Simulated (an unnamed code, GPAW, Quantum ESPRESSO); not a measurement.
**CaS: valence-band photoemission**

What would valence photoemission of CaS look like, and what sets its shape?

Calculated with the unnamed code, Quantum ESPRESSO 7.5 and GPAW 26.7.0; DFT, PBE, plane-wave PAW, default files, scalar-relativistic, in the first sound run; inputs show where later runs differ.

The database entry behind the starting cell differs from later determinations by our own check (0.1 to 0.3 % short, probably kX units), so it need not match the best structure at ambient conditions.

## (1) The starting structure

Symmetry: Fm-3m, No. 225, cubic system. Conventional cell: a = 5.686 Å, b = 5.686 Å, c = 5.686 Å, α = 90.00°, β = 90.00°, γ = 90.00°. Ca has 6 S at 2.84 Å nearest. Nearest to S lie 6 Ca at 2.84 Å. Farther neighbours and most contacts between anions are not listed.

## (2) The base run

The base run gives the projected DOS, from which the spectra are built. The DOS is taken on a denser mesh than the density.

Contents of input.yaml:

```yaml
crystal:
  lattice:
    - [0.0, 2.843, 2.843]
    - [2.843, 0.0, 2.843]
    - [2.843, 2.843, 0.0]
  atoms:
    - { symbol: Ca, position: [0.0, 0.0, 0.0] }
    - { symbol: S, position: [0.5, 0.5, 0.5] }
kpoints:
  mp_grid: { grid: [8, 8, 8] }
  band_path:
    path:
      - [[0.0, 0.0, 0.0], [0.5, 0.0, 0.5], [0.625, 0.25, 0.625]]
      - [[0.375, 0.375, 0.75], [0.0, 0.0, 0.0], [0.5, 0.5, 0.5], [0.5, 0.25, 0.75], [0.5, 0.0, 0.5]]
    npoints: 15
scf:
  occupations: { method: fermi_dirac, width: 0.02 }
  n_extra_bands: 8
hamiltonian:
  xc: pbe
  pseudopotentials: { kind: paw }
output:
  forces: true
  stress: true
  dos:
    projected: true
    de: 0.05
    e_range: [-28, 12]
    nscf_kmesh: { grid: [14, 14, 14] }
  fatbands: true
```

Command:

```
$ dft run input.yaml --threads 4 --pin off --max-ram 12288MiB --backend cpu --events-out ev --progress --plain --runs-dir out
```

Numbers of over 12 decimals in the logs are rounded to 6 here.

Output:

```text
scf.n_extra_bands = 8 over 8 filled bands (N_el = 16.0): the run solves 16 bands
Engine: dft, x86_64-unknown-linux-gnu
Pseudopotentials: kind: paw
Pseudopotential: Ca, paw, valence charge 10, recommended cutoff 420 eV (normal), Ca.paw
Pseudopotential: S, paw, valence charge 6, recommended cutoff 420 eV (normal), S.paw
Functional definition: PBE
  parameter kappa = 0.804
  parameter beta = 0.066725
  exchange = pbe_x(kappa = kappa, mu = beta*pi^2/3)
  correlation = pbe_c(beta = beta)
Crystal: 2 atoms, lattice volume = 45.958 Å³
Basis set: ecut = 420 eV, 893 PW (Γ), exchange–correlation on 54×54×54 points (8 copies of the dense FFT grid, shifted against one another)
Bands: 16, of which v1, the nominal top of the filled ones, is band 8 counted from 1 (7 counted from 0)
Symmetry: 48 space group operations
Space group: Fm-3m (ITA 225), of the structure as read, at distance tolerance 3.6e-5 Å
k-points: 29 of 512
Non-local potential: Ca, projectors of the file, l = 0: 3, l = 1: 2, l = 2: 2
Non-local potential: S, projectors of the file, l = 0: 2, l = 1: 2, l = 2: 2
PAW form: soft (Blöchl's): semilocal exchange-correlation on the pseudo side does not see the compensation charge
PAW one-centre angular grid: Ca, 110 points (default); XC on 64 Gauss nodes
PAW one-centre angular grid: S, 110 points (default); XC on 64 Gauss nodes
Initial density: superposition of atomic densities (neutral atoms: chi_scale 0, normalization atom), corrected by the library's trained network
Initial wavefunctions: pseudopotential atomic-orbital guess
Functional: x = pbe(κ = 0.804, μ = 0.219515), c = pbe(β = 0.066725)
SCF iter   1: F=—  HF=-2723.260515 eV  |F-HF|=—  |Δ(HF+E_count)|=         —  Δρ=3.37e-4  dr2=2.43e-5  ethr=1.77e-3  ⟨swp⟩=7.3  Hψ=3069  notcnv=0  defer=1
preconditioner: auto → none  [insulator: Δε(μ)=2.346 eV  Ē_g=17.919 eV  σ=0.020 eV  W_gap=1.00  n_scr=14 (ndim 8)  ℏωp=20.5 eV  f_vac=0.000  D(μ)=0.00/eV (n_scr^D=0)  ε∞_Penn≈2.3]
SCF iter   2: F=—  HF=-2723.260526 eV  |F-HF|=—  |Δ(HF+E_count)|=   1.08e-5  Δρ=3.20e-4  dr2=8.18e-5  ethr=1.52e-7  ⟨swp⟩=3.2  Hψ=1108  notcnv=0  defer=51
SCF iter   3: F=—  HF=-2723.260519 eV  |F-HF|=—  |Δ(HF+E_count)|=   6.32e-6  Δρ=1.04e-4  dr2=2.86e-6  ethr=1.52e-7  ⟨swp⟩=2.4  Hψ=578  notcnv=0  defer=51
SCF iter   4: F=—  HF=-2723.260536 eV  |F-HF|=—  |Δ(HF+E_count)|=   1.64e-5  Δρ=6.93e-5  dr2=3.37e-6  ethr=1.79e-8  ⟨swp⟩=2.2  Hψ=614  notcnv=0  defer=51
SCF iter   5: F=—  HF=-2723.260536 eV  |F-HF|=—  |Δ(HF+E_count)|=   2.90e-7  Δρ=2.88e-5  dr2=6.25e-7  ethr=1.79e-8  ⟨swp⟩=1.9  Hψ=468  notcnv=0  defer=51
SCF iter   6: F=-2723.260535 eV  HF=-2723.260535 eV  |F-HF|=5.70e-8  |Δ(HF+E_count)|=   1.05e-7  Δρ=9.03e-6  dr2=6.84e-8  ethr=6.25e-10  ⟨swp⟩=6.7  Hψ=2228  notcnv=0
SCF 1 converged in 6 iterations: F = -2723.260535 eV  dr2 = 6.84e-8
  greatest PAW one-centre occupation: 0.995 electrons in one spin orbital (limit 2), on the Ca atom at site 0 (counted from 0), in its partial waves of l = 0
NSCF: frozen V_eff on 92 k-points
NSCF: frozen V_eff on 104 k-points
SCF converged after 6 iterations
Free energy (F): -2723.260535 eV
Harris-Foulkes:  -2723.260535 eV  (|F-HF|=5.70e-8)
Internal energy: -2723.260535 eV  (E = F + TS)
E sigma→0 (E₀):  -2723.260535 eV
Fermi energy:    7.193712 eV
--- Per-component energies (eV) ---
  E_band       = -133.793138
  E_kinetic    = 386.704976
  E_local      = -821.691861  (includes V_loc(G=0)·N_el)
  E_nonlocal   = 91.689015
  E_hartree    = 269.948000
  E_xc         = -236.099852
  E_vxc        = -260.926681  (∫ρ·V_xc dr)
  E_paw        = -1458.676719  (= ΣΔE_a)
  E_vpaw       = -69.466031  (= ΣTr[D̂ρ^β])
  E_aug_tail   = -0.000004  (compensation charges beyond the density's cutoff)
  E_ewald      = -955.134092
  E_smearing   = -0.000000  (= −TS)
  E_closure    = 0.000000  (closes the sum)
  Σ components = -2723.260535   (vs F -2723.260535, Δ=0.00e0)
--- Forces (eV/Å), atoms counted from 1 ---
  atom   1  Ca    -0.00000000     0.00000000     0.00000000
  atom   2  S      0.00000000     0.00000000     0.00000000
  max |Σ_I F_I| component: 5.42e-30 eV/Å
--- Stress (GPa, compression-positive) ---
        0.795378       0.000000       0.000000
       -0.000000       0.795378       0.000000
        0.000000      -0.000000       0.795378
  P = ⅓ Tr σ = 0.7954 GPa (7.954 kbar)
--- Band table (eV; the first three rows and the last of 29) ---
  k-point 0: bands = [... 4 lower, -5.3175, 6.0178, 6.0178, 6.0178, 10.1815, 10.1815, 10.1815, 10.2021, ... 4 higher]
  k-point 1: bands = [... 4 lower, -5.2091, 5.3566, 5.7918, 5.7918, 10.1804, 10.4106, 10.4106, 10.9703, ... 4 higher]
  k-point 2: bands = [... 4 lower, -4.9339, 4.1894, 5.3469, 5.3469, 10.3070, 10.9919, 10.9919, 12.2031, ... 4 higher]
  k-point 28: bands = [... 4 lower, -4.5725, 4.2301, 4.2301, 4.4634, 10.8474, 10.8474, 12.0245, 12.4591, ... 4 higher]
```

Elapsed: 3 s, on 4 threads of Intel Xeon Platinum 8375C at 2.90GHz (Ice Lake), shared host; peak memory 0.53 GiB.

This step gave:

```yaml
free_energy: -2723.2605 eV
fermi_energy: 7.194 eV
symmetry_operations: 48
pressure: 0.7954 GPa
gap_on_the_k_mesh: 2.352 eV
zero_of_energy: valence-band maximum
share_of_occupied_states_in_no_projected_shell: 0.0196 of the occupied states in the window
gap_on_the_path: 2.352 eV
least_direct_gap_on_the_path: 3.161 eV
valence_top_on_path: 0 eV
```

Electronic bands along the path, in eV, zero at the valence-band maximum; v1 is the highest filled band, c1 the lowest empty one:

```csv
point,v4,v3,v2,v1,c1,c2,c3,c4
Γ,-11.34,0.00,0.00,0.00,4.16,4.16,4.16,4.18
0.47 of the way,-10.96,-1.86,-0.49,-0.49,3.20,5.11,5.12,5.75
X,-10.71,-2.29,-0.81,-0.81,2.35,5.60,6.04,6.79
0.47 of the way,-10.68,-2.23,-1.15,-0.87,2.72,5.84,6.37,6.70
U,-10.61,-2.04,-1.88,-1.02,3.68,6.32,6.43,6.44
jump to K,-10.61,-2.04,-1.88,-1.02,3.68,6.32,6.43,6.44
0.47 of the way,-10.79,-2.21,-0.98,-0.95,4.72,5.06,5.33,6.02
Γ,-11.34,0.00,0.00,0.00,4.16,4.16,4.16,4.18
0.53 of the way,-10.91,-1.98,-0.73,-0.73,4.33,5.07,5.07,6.34
L,-10.52,-3.10,-1.16,-1.16,5.22,6.08,6.21,6.21
0.53 of the way,-10.56,-2.58,-1.53,-1.18,4.97,5.25,6.48,6.75
W,-10.59,-1.79,-1.79,-1.55,4.83,4.83,6.01,6.44
0.47 of the way,-10.64,-2.15,-1.25,-1.24,3.25,5.85,6.25,6.59
X,-10.71,-2.29,-0.81,-0.81,2.35,5.60,6.04,6.79
```

Of the projections kept (Ca s, S s, S p, not projected), the largest for each band there; the rest of the weight can lie on other orbitals:

```csv
point,v4,v3,v2,v1,c1,c2,c3,c4
Γ,S s 0.63,S p 0.99,S p 0.99,S p 0.99,not projected 1.00,not projected 1.00,not projected 1.00,Ca s 0.63
X,S s 0.94,S p 0.96,S p 0.98,S p 0.98,not projected 1.00,not projected 1.00,Ca s 0.89,not projected 0.99
U,S s 0.98,S p 0.95,S p 0.87,S p 0.95,not projected 0.98,not projected 0.98,not projected 0.80,not projected 1.00
K,S s 0.98,S p 0.95,S p 0.87,S p 0.95,not projected 0.98,not projected 0.98,not projected 0.80,not projected 1.00
Γ,S s 0.63,S p 0.99,S p 0.99,S p 0.99,not projected 1.00,not projected 1.00,not projected 1.00,Ca s 0.63
L,S s 0.98,S p 0.74,S p 0.92,S p 0.92,not projected 1.00,not projected 0.90,not projected 0.99,not projected 0.99
```

The electronic bands as a text plot (rows in eV, shown from -8.0 to 4.8 only):

```
    4.5 |++++              +    +++++++++++++++            +
    4.0 |++++             +         ++++++++                +
    3.4 |    ++          +                                   +
    2.9 |      +++     ++                                     +
    2.4 |         +++++                                        ++
    1.8 |
    1.3 |
    0.8 |
    0.2 |*                            **
   -0.3 |******                   **********
   -0.8 |  **  ************    *** **     * ****              ***
   -1.4 |    *         **  *****  *        *    ***************
   -1.9 |     **         ****    *          *           ******
   -2.4 |       *********  ******            **       ***     ***
   -3.0 |                                      *******
   -3.5 |
   -4.0 |
   -4.5 |
   -5.1 |
   -5.6 |
   -6.1 |
   -6.7 |
   -7.2 |
   -7.7 |
         Γ           X  U|K            Γ         L        W     X
```

The DOS has structure finer than the step of the table below, so its rows give means over 1 eV, whole bins alone (the curve runs from -21.8 to 8.40 eV). Peaks (eV: height): total -20.2: 39.9, -10.6: 9.74, -1.1: 7.70, 6.6: 6.40; S 3p -2.3: 3.32, -1.1: 7.18; S 3s -10.6: 9.30; Ca 4s -10.7: 0.419, -2.3: 0.372, 6.2: 0.579, 7.9: 0.244; Ca 3d* 6.2: 4.67, 6.6: 5.77, 8.1: 2.07.

* holds the states left over by the projection beside any projected weight of its own. The DOS by E, zero at the valence-band maximum; means over each step; values in states/eV/cell:

```csv
E (eV),total,S 3p,S 3s,Ca 4s,Ca 3d*,Ca 4p,Ca 3p
-21,0,0,0,0,0,0,0
-20,6.00,0.0412,0.0156,0.0108,0,0,5.93
-19,0,0,0,0,0,0,0
-18,0,0,0,0,0,0,0
-17,0,0,0,0,0,0,0
-16,0,0,0,0,0,0,0
-15,0,0,0,0,0,0,0
-14,0,0,0,0,0,0,0
-13,0,0,0,0,0,0,0
-12,0,0,0,0,0,0,0
-11,1.96,9.2e-4,1.75,0.182,0.00899,0.0219,0
-10,0.0393,0,0.0380,5.0e-4,2.1e-4,6.2e-4,0
-9,0,0,0,0,0,0,0
-8,0,0,0,0,0,0,0
-7,0,0,0,0,0,0,0
-6,0,0,0,0,0,0,0
-5,0,0,0,0,0,0,0
-4,0,0,0,0,0,0,0
-3,0.513,0.401,0.00538,0.0922,0.0120,0.00193,0
-2,1.86,1.61,0.0240,0.147,0.0620,0.0191,0
-1,3.39,3.16,0.00492,0.0177,0.182,0.0187,0
0,0.237,0.227,2.3e-4,3.4e-4,0.00820,0.00115,0
1,0,0,0,0,0,0,0
2,0.00801,5.3e-5,0,1.1e-6,0.00796,5.2e-7,0
3,0.363,0.00710,1.1e-4,6.0e-4,0.355,5.9e-5,0
4,1.03,0.0212,0.00830,0.0224,0.982,2.1e-4,0
5,1.88,0.0347,0.0411,0.117,1.69,6.7e-4,0
6,4.31,0.107,0.0546,0.402,3.75,0.00155,0
7,2.85,0.0894,0.0264,0.230,2.50,0.00122,0
```

Simulated valence spectra by photon energy, shown to 13 eV, since a deeper line would dwarf them at some energies; the 100 % can be that line's tail at the edge; this run's widths, added to any smearing of the DOS itself: Gaussian 0.1 eV, Lorentzian 0.05 eV plus 0.03 an eV of depth. Intensity against binding energy, zero at the valence-band maximum; values in % of the maximum within 13 eV:

```csv
binding energy (eV),21.2 eV,60 eV,1253.6 eV,1486.7 eV,9251.7 eV
-1.0,0.268,0.299,0.296,0.264,0.0871
-0.5,0.476,0.507,0.448,0.396,0.117
0.0,2.02,2.01,1.58,1.38,0.313
0.5,18.6,18.4,13.1,11.4,2.27
1.0,78.5,78.3,53.6,46.3,9.12
1.5,36.6,36.6,25.6,22.3,4.89
2.0,16.9,17.1,13.5,11.9,3.63
2.5,27.0,27.2,22.3,19.8,6.71
3.0,5.18,5.26,4.49,3.99,1.46
3.5,0.676,0.742,0.737,0.661,0.260
4.0,0.328,0.400,0.478,0.434,0.195
4.5,0.203,0.283,0.403,0.371,0.186
5.0,0.140,0.230,0.384,0.357,0.197
5.5,0.103,0.207,0.393,0.369,0.220
6.0,0.0791,0.200,0.423,0.399,0.255
6.5,0.0629,0.207,0.473,0.450,0.305
7.0,0.0512,0.227,0.551,0.528,0.380
7.5,0.0426,0.266,0.669,0.645,0.492
8.0,0.0360,0.333,0.859,0.834,0.673
8.5,0.0309,0.454,1.19,1.16,0.991
9.0,0.0267,0.703,1.84,1.81,1.63
9.5,0.0234,1.34,3.48,3.45,3.26
10.0,-,3.86,9.97,9.94,9.75
10.5,-,29.8,76.4,76.4,76.3
11.0,-,15.0,38.8,38.7,38.8
11.5,-,3.06,8.00,7.96,7.73
12.0,-,1.17,3.14,3.09,2.78
12.5,-,0.688,1.92,1.87,1.50
```

Maxima picked by a test of local sharpness, so broad peaks and shoulders can be missing; peaks within 0.45 eV of a curve's cut are left out. Valence peaks, by row:

```csv
photon energy (eV),binding energy (eV),height (% of the maximum within 13 eV),main shell,its share (%)
21.2,2.323,40.34,S 3p,90.31
21.2,1.123,100,S 3p,83.93
60,20.22,78.64,Ca 3p,98.93
60,10.62,38.95,S 3s,96.25
60,2.323,40.38,S 3p,84.9
60,1.123,100,S 3p,78.99
1254,20.22,296,Ca 3p,99.6
1254,10.62,100,S 3s,98.43
1254,2.323,32.63,S 3p,88.04
1254,1.123,67.38,S 3p,98.22
1487,20.22,266.6,Ca 3p,99.58
1487,10.62,100,S 3s,98.46
1487,2.323,28.75,S 3p,86.45
1487,1.123,58.3,S 3p,98.22
9252,20.22,71.43,Ca 3p,98.89
9252,10.62,100,S 3s,98.45
9252,2.323,8.994,S 3p,52.61
9252,1.123,11.47,S 3p,95.02
```

The intensity has structure finer than the step of the table below, so its rows give means over 1 eV, whole bins alone (the curve runs from -21.8 to 1.40 eV). Peaks (eV: height): S K-beta -1.1: 99.9; S L2,3 -10.6: 97.8.

Shapes are the site's partial DOS without matrix elements, which overweights lines from ligand s bands. Intensity against emission energy less the core level's binding energy, zero at the valence-band maximum; means over each step; values in % of the unpolarised maximum:

```csv
emission energy less the core level's binding energy (eV),S K-beta,"S L2,3"
-21,0.415,0.215
-20,0.698,0.436
-19,0.243,0.119
-18,0.134,0.105
-17,0.114,0.128
-16,0.115,0.176
-15,0.125,0.264
-14,0.141,0.451
-13,0.164,0.952
-12,0.197,3.50
-11,0.251,49.6
-10,0.301,20.4
-9,0.378,1.89
-8,0.505,0.695
-7,0.714,0.362
-6,1.09,0.224
-5,1.92,0.154
-4,4.50,0.119
-3,22.4,0.374
-2,55.6,1.03
-1,82.4,0.287
0,21.1,0.0624
```

The broadened DOS, unweighted empty DOS by E, zero at the valence-band maximum; read off at these points:

E (eV), broadened DOS, unweighted empty DOS (states/eV/cell) and a bar:
```
    -0.95       0.00 
    -0.75       0.00 
    -0.45       0.00 
    -0.25       0.00 
    -0.05       0.00 
     0.05       0.00 
     0.25       0.00 
     0.45       0.00 
     0.75       0.00 
     0.95       0.00 
     1.15       0.00 
     1.45       0.00 
     1.65       0.00 
     1.95       0.00 
     2.15       0.01 
     2.35       0.06 
     2.65       0.19 #
     2.85       0.29 ##
     3.05       0.39 ##
     3.35       0.53 ###
     3.55       0.65 ####
     3.85       0.89 #####
     4.05       1.10 #######
     4.25       1.28 ########
     4.55       1.50 #########
     4.75       1.69 ##########
     4.95       1.84 ###########
     5.25       2.15 #############
     5.45       2.66 ################
     5.75       3.60 #####################
     5.95       4.24 #########################
     6.15       4.83 #############################
     6.35       5.08 ##############################
     6.45       5.07 ##############################
     6.65       4.64 ###########################
     6.85       3.48 #####################
     7.15       1.78 ###########
     7.35       1.30 ########
     7.65       1.17 #######
     7.85       1.47 #########
```

Recipe: projected DOS times atomic cross section and asymmetry factor (unpolarised light, 54.7° from the beam), occupied states only, Fermi edge at 77 K, a Lorentzian width of 0.05 eV growing by 0.03 eV per eV of binding energy, and a resolution of 0.1 eV. Curves are cut 10 eV under the photon energy, above any shell that the free atom's threshold puts out of reach, or at the lower edge of the window: 9.6 eV at 21.2 eV, 21.8 eV at 60 eV, 21.8 eV at 1253.6 eV, 21.8 eV at 1486.7 eV and 21.8 eV at 9251.7 eV. A star in tables and legends marks shells that hold the states left over by the projection (2.0 % of the filled ones), a stand-in for orbitals that the files don't project on. Matrix elements of the solid and inelastic losses aren't modelled, nor non-dipole terms, which matter above 3 keV.

How the area divides among the shells (%):

```csv
shell,21.2 eV,60 eV,1253.6 eV,1486.7 eV,9251.7 eV
Ca 4s,0.3,0.6,0.7,0.8,2.4
Ca 3p,0.0,39.2,68.1,67.2,45.2
S 3s,0.0,13.7,16.4,18.0,45.6
S 3p,86.7,38.3,14.7,13.9,6.7
Ca 3d*,12.9,8.1,0.1,0.1,0.0
```

Cross sections used, in Mb an electron:

```csv
shell,21.2 eV,60 eV,1253.6 eV,1486.7 eV,9251.7 eV
Ca 4s,0.084,0.036,2.4e-4,1.7e-4,2.2e-6
Ca 3p,-,0.17,0.0018,0.0011,3.2e-6
S 3s,-,0.19,0.0014,9.8e-4,1.0e-5
S 3p,1.1,0.18,4.3e-4,2.5e-4,5.0e-7
Ca 3d*,3.3,0.77,6.2e-5,3.2e-5,1.3e-8
```

At this level the gap is 2.35 eV on the path.

(Continued in part 2 of 10.)

[Logs are printed without paths, hosts, clocks, repeated set-up lines and the standing remarks that a program may print on its own settings, such as how far it seeks lower states.]

[Hosts, paths, dates, database ids (printed as entryN), source tags and the programs' standing remarks are cut or masked in the printed files.]

[Maps of the electrostatic potential energy from the unnamed code leave out the sawtooth potential of an applied field or a dipole correction, so their vacuum need not be flat; work functions include it.]

[Peak lists hold at most the 14 tallest peaks of each spectrum; further lines can be left out.]
